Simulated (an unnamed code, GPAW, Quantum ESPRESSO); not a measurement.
# Angle-resolved view of monolayer T-ZrS2, part 7 of 9

Aim: the bands that angle-resolved photoemission would see on monolayer T-ZrS2, and the vacuum level.

unnamed code, Quantum ESPRESSO 7.5 and GPAW 26.7.0; DFT, PBEsol, plane-wave PAW, default files, scalar-relativistic (the session's first sound run).

So far. Step 4 (Bands by layer): The largest force component on a free atom is 0.050 eV/Å, a little over the usual target of 0.03 eV/Å.

## (10) The same cell in GPAW

This step: DFT, PBEsol, PAW datasets of GPAW, plane waves, scalar-relativistic (GPAW 26.7.0).

GPAW, with its own PAW datasets and plane waves, is a further check on the main run's cell.

run.py

```python
import json
import numpy as np
from ase import Atoms
from ase.parallel import paropen
from gpaw import GPAW, PW, FermiDirac, Mixer, MixerDif, setup_paths

setup_paths.insert(0, '.')
atoms = Atoms(['S', 'Zr', 'S'],
              cell=[[3.629999, -0.0, 0.0], [-1.815, 3.143671, 0.0], [0.0, 0.0, 17.91564]],
              scaled_positions=[[0.333333, 0.666667, 0.580656], [0.0, 0.0, 0.5], [0.666667, 0.333333, 0.419344]],
              pbc=(True, True, True))
params = dict(mode=PW(420),
              xc='PBEsol',
              kpts={'size': (12, 12, 1), 'gamma': True},
              occupations=FermiDirac(0.02),
              nbands=-8,
              maxiter=200,
              txt='gs.txt',
              mixer=Mixer(0.05, 8, 80))
atoms.calc = calc = GPAW(**params)
atoms.get_potential_energy()
ef = calc.get_fermi_level()
nk, ns = len(calc.get_ibz_k_points()), calc.get_number_of_spins()
out = dict(free=atoms.get_potential_energy(force_consistent=True), ef=ef, nel=calc.get_number_of_electrons(), cell=atoms.cell[:], frac=atoms.get_scaled_positions(wrap=False),
           eig=[[calc.get_eigenvalues(k, s) for k in range(nk)] for s in range(ns)], forces=atoms.get_forces(apply_constraint=False))
out['v'] = calc.get_electrostatic_potential().mean(axis=(0, 1))
out['site_potential'] = calc.get_atomic_electrostatic_potentials()
dos = calc.dos(shift_fermi_level=False)
e = ef + np.arange(-30, 12, 0.05)
out['e'], out['dos'] = e - ef, dos.raw_dos(e, width=0.12)
kpts = [[0.333333, 0.333333, 0.0], [0.316667, 0.316667, 0.0], [0.3, 0.3, 0.0], [0.283333, 0.283333, 0.0], ..., [0.35, 0.3, 0.0]]  # list cut here
bands = calc.fixed_density(kpts=kpts, symmetry='off', txt='bands.txt', convergence={'bands': -2})
out['band_e'] = [[bands.get_eigenvalues(k, s) for k in range(len(kpts))] for s in range(ns)]
bands.write('bands.gpw', mode='all')
with paropen('out.json', 'w') as f:
    json.dump(out, f, default=lambda a: a.tolist())
```

The run is started by

```console
$ gpaw-setup -f PBEsol S > setup.log
$ gpaw-setup -f PBEsol Zr > setup.log
$ OMP_NUM_THREADS=1 mpirun -n 4 gpaw python run.py > run.log
```

Numbers of over 12 decimals in the logs are rounded to 6 here.

What it wrote:

```text
__  _  _
 | _ |_)|_||  |
 |__||  | ||/\| - 26.7.0

units:  Angstrom and eV
cores:  4
OpenMP: True

Versions:

Paths:

Git-hashes:

OMP_NUM_THREADS: 1

Environment variables:
  GPAW_CPUPY:          False
  GPAW_DEBUG:          False
  GPAW_MPI_BACKEND:    cgpaw
  GPAW_MPI_OPTIONS:    None
  GPAW_NO_C_EXTENSION: False
  GPAW_NO_GPU_MPI:     False
  GPAW_TRACE:          False
  GPAW_USE_GPUS:       False

Input parameters:
  mode=PW(ecut=420.0),
  kpts=MonkhorstPack(size=(12, 12, 1), gamma=True),
  maxiter=200,
  mixer=Pulay(name='pulay', nmaxold=8, beta=0.05, weight=80, sigma=0.015, g_ss=None),
  nbands=-8,
  occupations=Occupations(name='fermi-dirac', width=0.02, fixmagmom=False),
  xc=XC(name='PBEsol')

Diagonalizing LCAO Hamiltonian
Converting LCAO to pw mode

         S

       Zr
            S

Atoms  # Å, Bohr magnetons
|   | symbol |         x |        y |         z |    initial magnetic moments |
|---|--------|-----------|----------|-----------|-----------------------------|
| 0 |      S | -0.000002 | 2.095782 | 10.402824 | ( 0.0000,  0.0000,  0.0000) |
| 1 |     Zr |  0.000000 | 0.000000 |  8.957820 | ( 0.0000,  0.0000,  0.0000) |
| 2 |      S |  1.815001 | 1.047889 |  7.512816 | ( 0.0000,  0.0000,  0.0000) |

Unit cell  # Å
| periodic |         x |         y |         z |   lengths |     angles |
|----------|-----------|-----------|-----------|-----------|------------|
|      yes |  3.629999 | -0.000000 |  0.000000 |  3.629999 |  90.000000 |
|      yes | -1.815000 |  3.143671 |  0.000000 |  3.629999 |  90.000000 |
|      yes |  0.000000 |  0.000000 | 17.915640 | 17.915640 | 120.000010 |

Number of symmetries: 2
Symmetry operations  # r_c * U_cc + t_c -> r_c
|   | kind |            matrix            |
|---|------|------------------------------|
| 0 |  E   |  1, 0, 0,  0, 1, 0,  0, 0, 1 |
| 1 |  i   | -1, 0, 0,  0,-1, 0,  0, 0,-1 |

BZ-sampling:
  Number of BZ points: 144
  Number of IBZ points: 74

  Monkhorst-Pack size: [12, 12, 1]
  Monkhorst-Pack shift: [0.041667, 0.041667, 0.0]

K-points  # in reciprocal-cell coordinates
|     |                                coordinates |     weight |
|-----|--------------------------------------------|------------|
|   0 | ( -0.00000000,  -0.00000000,   0.00000000) | 0.00694444 |
|   1 | ( -0.00000000,   0.08333333,   0.00000000) | 0.01388889 |
|   2 | ( -0.00000000,   0.16666667,   0.00000000) | 0.01388889 |
|   3 | ( -0.00000000,   0.25000000,   0.00000000) | 0.01388889 |
|   4 | ( -0.00000000,   0.33333333,   0.00000000) | 0.01388889 |
|   5 | ( -0.00000000,   0.41666667,   0.00000000) | 0.01388889 |
|   6 | ( -0.00000000,   0.50000000,   0.00000000) | 0.00694444 |
|   7 | (  0.08333333,  -0.41666667,   0.00000000) | 0.01388889 |
|   8 | (  0.08333333,  -0.33333333,   0.00000000) | 0.01388889 |
|   9 | (  0.08333333,  -0.25000000,   0.00000000) | 0.01388889 |
| ... |                                            |            |
|  73 | (  0.50000000,   0.50000000,   0.00000000) | 0.00694444 |

Plane wave coefficients: 4062
Cutoff: 420.0 eV

Spin-components: 1 (collinear spins)
Bands:           20
Projectors:      16
Spin-degeneracy: 2
Datatype:        complex128

  Storage: CPU
  Wave functions: 92_896_640 bytes (23_224_160 per core)
  Projectors: 106_831_136 bytes (26_707_784 per core)

Parallelization:
  kpt:    4
  domain: 1
  band:   1

Density:
  Valence electrons: 24.0
  Components: 1
  Grid points: [18 18 90]
  Charge: 0.0  # |e|

Potential:
  Grid points: [18 18 90]

species:
  S:
    name:    Sulfur
    Z:       16.0
    valence: 6
    core:    10
    charge:  0.0  # [|e|]
    compensation charges:
      type: gauss
      rc: 0.24  # [Å]
      lmax: 2
    cutoffs:
      filter: 1.77  # [Å]
      core: 1.66  # [Å]
    projectors
    | kind |    occ | energy [eV] | rcut [Å] |
    |------|--------|-------------|----------|
    |   3s |  2.000 |     -17.192 |    0.974 |
    |   3p |  4.000 |      -6.978 |    0.979 |
    |    s |        |      10.020 |    0.974 |
    |    p |        |      20.234 |    0.979 |
    |    d |        |       0.000 |    0.900 |

    Using partial waves for S as LCAO basis

  Zr:
    name:    Zirconium
    Z:       40.0
    valence: 12
    core:    28
    charge:  0.0  # [|e|]
    compensation charges:
      type: gauss
      rc: 0.40  # [Å]
      lmax: 2
    cutoffs:
      filter: 2.39  # [Å]
      core: 1.59  # [Å]
    projectors
    | kind |    occ | energy [eV] | rcut [Å] |
    |------|--------|-------------|----------|
    |   4s |  2.000 |     -54.429 |    1.323 |
    |   5s |  2.000 |      -4.463 |    1.323 |
    |   4p |  6.000 |     -32.434 |    1.334 |
    |   5p |  0.000 |      -1.454 |    1.334 |
    |   4d |  2.000 |      -3.613 |    1.244 |
    |    d |        |      23.598 |    1.244 |

    Using partial waves for Zr as LCAO basis

Reference energy: -119518.249540  # eV

eigensolver:
  PPCG
  Converge bands: occupied
  niter=2

density mixing:
  Pulay-Mixer
  Linear mixing parameters: 0.05
  Old densities: 8
  Fourier metric: weight=80, sigma=0.015

occupation numbers:
  Fermi-Dirac:
    width: 0.0200  # eV

poisson solver:
  ecut: 3360.0  # eV

xc functional:
  name: PBEsol with 2 nearest neighbor stencil

convergence criteria:
- Maximum [total energy] change in last 3 cyles: 0.0005 eV / valence electron
- Maximum integral of absolute [dens]ity change: 0.0001 electrons / valence electron
- Maximum integral of absolute [eigenst]ate change: 4e-08 eV^2 / valence electron
maximum number of iterations: 200

SCF iterations
|iter     |      energy | eigst |  dens |
|---------|-------------|-------|-------|
|iter:   1|  -22.011089 | +0.35 |       |
|iter:   2|  -21.884541 | -1.33 | -1.05 |
|iter:   3|  -21.368570 | -1.28 | -1.10 |
|iter:   4|  -21.334413 | -2.31 | -1.40 |
|iter:   5|  -21.316513 | -2.23 | -1.49 |
|iter:   6|  -21.337054 | -2.40 | -1.73 |
|iter:   7|  -21.315137 | -2.55 | -1.91 |
|iter:   8|  -21.315220 | -4.05 | -2.79 |
|iter:   9|  -21.315113c| -4.18 | -2.89 |
|iter:  10|  -21.315084c| -5.25 | -3.21 |
|iter:  11|  -21.315083c| -5.92 | -3.60 |
|iter:  12|  -21.315082c| -6.66 | -3.97 |
|iter:  13|  -21.315082c| -7.70c| -4.49c|

Converged in 13 steps
Energy contributions relative to reference atoms: (reference = -119518.249540)

Energy contributions:
  Kinetic:          19.064770
  Coulomb:         -22.248771
  Zero:              0.272609
  External:          0.000000
  Xc:              -18.403690
  Entropy:          -0.000000
  Spinorbit:         0.000000
  ----------------------------
  Free energy:     -21.315082
  Extrapolated:    -21.315082

dipole moment: (-6.632034, -11.487022, 0.000005)  # |e|*Ang

Fermi level: -2.063
Eigenvalues  # (at kpt = [-0.000, -0.000, 0.000])
| band index |      eig [eV] | occ [0-2] |
|------------|---------------|-----------|
|          0 |       -51.324 |     2.000 |
|        ... |               |           |
|          4 |       -15.153 |     2.000 |
|          5 |       -13.931 |     2.000 |
|          6 |        -6.510 |     2.000 |
|          7 |        -5.323 |     2.000 |
|          8 |        -5.323 |     2.000 |
|          9 |        -3.547 |     2.000 |
|         10 |        -2.624 |     2.000 |
|         11 |        -2.624 |     2.000 |
|         12 |        -1.007 |     0.000 |
|         13 |        -1.007 |     0.000 |
|         14 |        -0.063 |     0.000 |
|         15 |         2.695 |     0.000 |
|         16 |         2.695 |     0.000 |
|         17 |         2.938 |     0.000 |
|         18 |         3.380 |     0.000 |
|         19 |         3.971 |     0.000 |

Gap: 1.040 eV
Transition (v -> c):
  (s=0, k=0, n=11, [-0.00, -0.00, 0.00]) -> (s=0, k=73, n=12, [0.50, 0.50, 0.00])
Direct/indirect transitions are different
Direct gap: 1.617 eV
Transition at: (s=0, k=0, n=11, [-0.00, -0.00, 0.00])

Forces  # eV/Ang
|        x |        y |        z |
|----------|----------|----------|
|  0.00000 |  0.00002 |  0.02658 |  # S    0
|  0.00000 |  0.00000 |  0.00000 |  # Zr   1
| -0.00000 | -0.00002 | -0.02658 |  # S    2

```

This step gave:

- free energy: -21.32 eV
- Fermi energy: -2.063 eV
- gap on the k-mesh: 1.040 eV
- ionisation potential, upper face: 6.382 eV
- upper vacuum level less the lowest empty level (Kohn–Sham affinity): 5.342 eV
- ionisation potential, lower face: 6.382 eV

A(k,E), total over k along the path and E. Zero: valence-band maximum.

Values in eV⁻¹, 12 rows by 16 columns, each cell a mean:
```
0.35 0.72 0.94 1.16 1.31 0.86 0.39 0.62 0.99 0.96 0.48 0.32 0.38 0.35 0.42 0.33
1.43 1.15 0.94 0.93 0.80 0.37 0.23 0.27 0.57 1.06 1.45 1.50 1.46 1.51 1.55 1.48
1.16 1.39 1.49 1.43 1.46 1.37 1.09 1.24 1.40 0.89 0.39 0.23 0.19 0.25 0.69 1.11
0.18 0.22 0.31 0.45 0.64 1.16 1.56 1.38 0.94 0.87 0.81 0.73 0.69 0.80 0.49 0.18
0.10 0.11 0.14 0.20 0.27 0.45 1.15 0.74 0.33 0.28 0.26 0.31 0.35 0.19 0.11 0.10
0.22 0.40 0.80 0.94 1.47 2.12 1.50 1.93 1.84 1.52 1.39 1.12 1.01 0.60 0.32 0.22
2.16 1.77 1.40 1.51 1.20 0.47 0.41 0.38 0.84 0.76 0.73 1.11 1.19 1.67 1.98 2.17
1.28 1.73 1.75 1.69 1.38 1.53 1.59 1.58 1.43 1.88 2.10 2.06 2.20 2.03 1.71 1.29
1.82 1.56 1.52 1.29 1.32 1.05 0.92 0.97 1.21 1.24 1.19 0.78 0.44 0.64 1.31 1.80
0.15 0.17 0.14 0.12 0.12 0.15 0.20 0.18 0.13 0.12 0.17 0.52 0.75 0.67 0.32 0.16
0.05 0.05 0.05 0.05 0.04 0.05 0.05 0.05 0.04 0.04 0.05 0.06 0.08 0.07 0.06 0.05
0.03 0.03 0.03 0.03 0.02 0.02 0.03 0.02 0.02 0.03 0.03 0.03 0.03 0.03 0.03 0.03
```
Columns: k along the path (Å⁻¹) from 0 to 2.73; rows upwards: E (eV) from -7.14 to 4.91.

Peaks of A(k,E) at the labelled points: for each region the eleven nearest the zero at most, each over 6 % of that point's highest, and the highest may be left out; weight and spread sum the levels within three half widths or 0.3 eV, so near peaks share levels. Peaks of the spectral function, the first 40 of 50 rows:

```
point  weight on  E (eV)  A (1/eV)  weight near the peak  rms spread of levels (eV)
    K      total   -3.34     4.325                     3                      0.075
    K      total   -1.86     3.913                     3                      0.121
    K      total    2.38     1.811                     1                          0
    K      total    3.18      3.31                     2                          0
    K        top   -3.32     1.308                 0.917                      0.077
    K        top   -1.86     1.176                 0.959                      0.127
    K        top    2.38     0.208                 0.108                          0
    K        top    3.18       0.5                 0.302                          0
    K     middle   -3.36     0.754                 0.497                      0.064
    K     middle   -1.88     1.021                 0.656                      0.064
    K     middle    2.38     0.979                 0.546                          0
    K     middle    3.18     1.766                 1.071                          0
    Γ      total   -3.88     1.702                     1                          0
    Γ      total    -2.7     3.276                     2                          0
    Γ      total   -0.92     1.811                     1                          0
    Γ      total       0      3.34                     2                          0
    Γ      total    1.62     3.331                     2                          0
    Γ      total    2.56     1.783                     1                          0
    Γ        top   -3.88     0.428                 0.253                          0
    Γ        top    -2.7     0.688                 0.416                          0
    Γ        top   -0.92     0.522                 0.285                          0
    Γ        top       0     1.224                 0.747                          0
    Γ        top    1.62     0.353                 0.193                          0
    Γ        top    2.56     0.467                 0.274                          0
    Γ     middle   -3.88     0.666                 0.396                          0
    Γ     middle    -2.7     1.162                 0.713                          0
    Γ     middle   -0.92     0.372                 0.209                          0
    Γ     middle       0     0.247                 0.122                          0
    Γ     middle    1.62     1.779                 1.103                          0
    Γ     middle    2.54     0.382                 0.186                          0
    M      total   -4.42     1.666                     1                          0
    M      total    -2.8     2.309                     3                      0.208
    M      total   -2.44     3.275                     3                      0.208
    M      total   -1.16     2.368                     2                      0.132
    M      total   -1.02      2.35                     2                      0.132
    M      total    1.04     1.664                     1                          0
    M      total    3.48     2.103                     2                      0.163
    M      total    3.74     2.108                     2                      0.163
    M        top   -4.42     0.465                 0.278                          0
    M        top   -2.82     0.758                  0.91                      0.215
```

From the valence-band maximum. Planar mean, electrostatic potential against z:

z (Å), planar mean, electrostatic potential (eV) and a bar from the least value:
```
        0        6.4 ##############################
        1        6.4 ##############################
        2        6.4 ##############################
        3        6.4 ##############################
        4        6.4 ##############################
        5        6.4 ##############################
        6        6.1 ##############################
        7       -1.2 ####################
        8       -6.3 #############
        9      -16.7 
       10       -7.4 ############
       11        0.5 ######################
       12        6.1 ##############################
       13        6.4 ##############################
       14        6.4 ##############################
       15        6.4 ##############################
       16        6.4 ##############################
       17        6.4 ##############################
```

The DOS has structure finer than the step of the table below, so its rows give means over 0.5 eV, whole bins alone (the curve runs from -13.7 to 5.66 eV). Peaks (eV: height): -11.34: 7.38, -3.14: 5.20, -2.44: 6.40, -1.24: 4.58, -0.54: 3.04, 3.56: 4.13, 5.16: 3.44.

Table of DOS by E, zero at the valence-band maximum; means over each step:

```
E (eV)  DOS (states/eV/cell)
 -13.0                3.6e-4
 -12.5                 0.399
 -12.0                  1.09
 -11.5                  4.89
 -11.0                  1.62
 -10.5                1.2e-4
 -10.0                     0
  -9.5                     0
  -9.0                     0
  -8.5                     0
  -8.0                     0
  -7.5                     0
  -7.0                     0
  -6.5                     0
  -6.0                     0
  -5.5                     0
  -5.0                     0
  -4.5                 0.377
  -4.0                  1.46
  -3.5                  3.21
  -3.0                  3.31
  -2.5                  4.85
  -2.0                  3.46
  -1.5                  1.87
  -1.0                  3.26
  -0.5                  2.02
   0.0                 0.177
   0.5                4.2e-4
   1.0                 0.463
   1.5                  1.71
   2.0                  2.00
   2.5                  1.51
   3.0                  2.42
   3.5                  3.56
   4.0                 0.333
   4.5                  1.30
   5.0                  2.92
```

Levels are drawn here with a half width of 0.2 eV, so heights of A(k,E) don't compare between steps with other widths.

[end of part 7 of 9]

[Logs are printed without paths, hosts, clocks, repeated set-up lines and the standing remarks that a program may print on its own settings, such as how far it seeks lower states.]

[Hosts, paths, dates, database ids (printed as entryN), source tags and the programs' standing remarks are cut or masked in the printed files.]

[Maps of the electrostatic potential energy from the unnamed code leave out the sawtooth potential of an applied field or a dipole correction, so their vacuum need not be flat; work functions include it.]
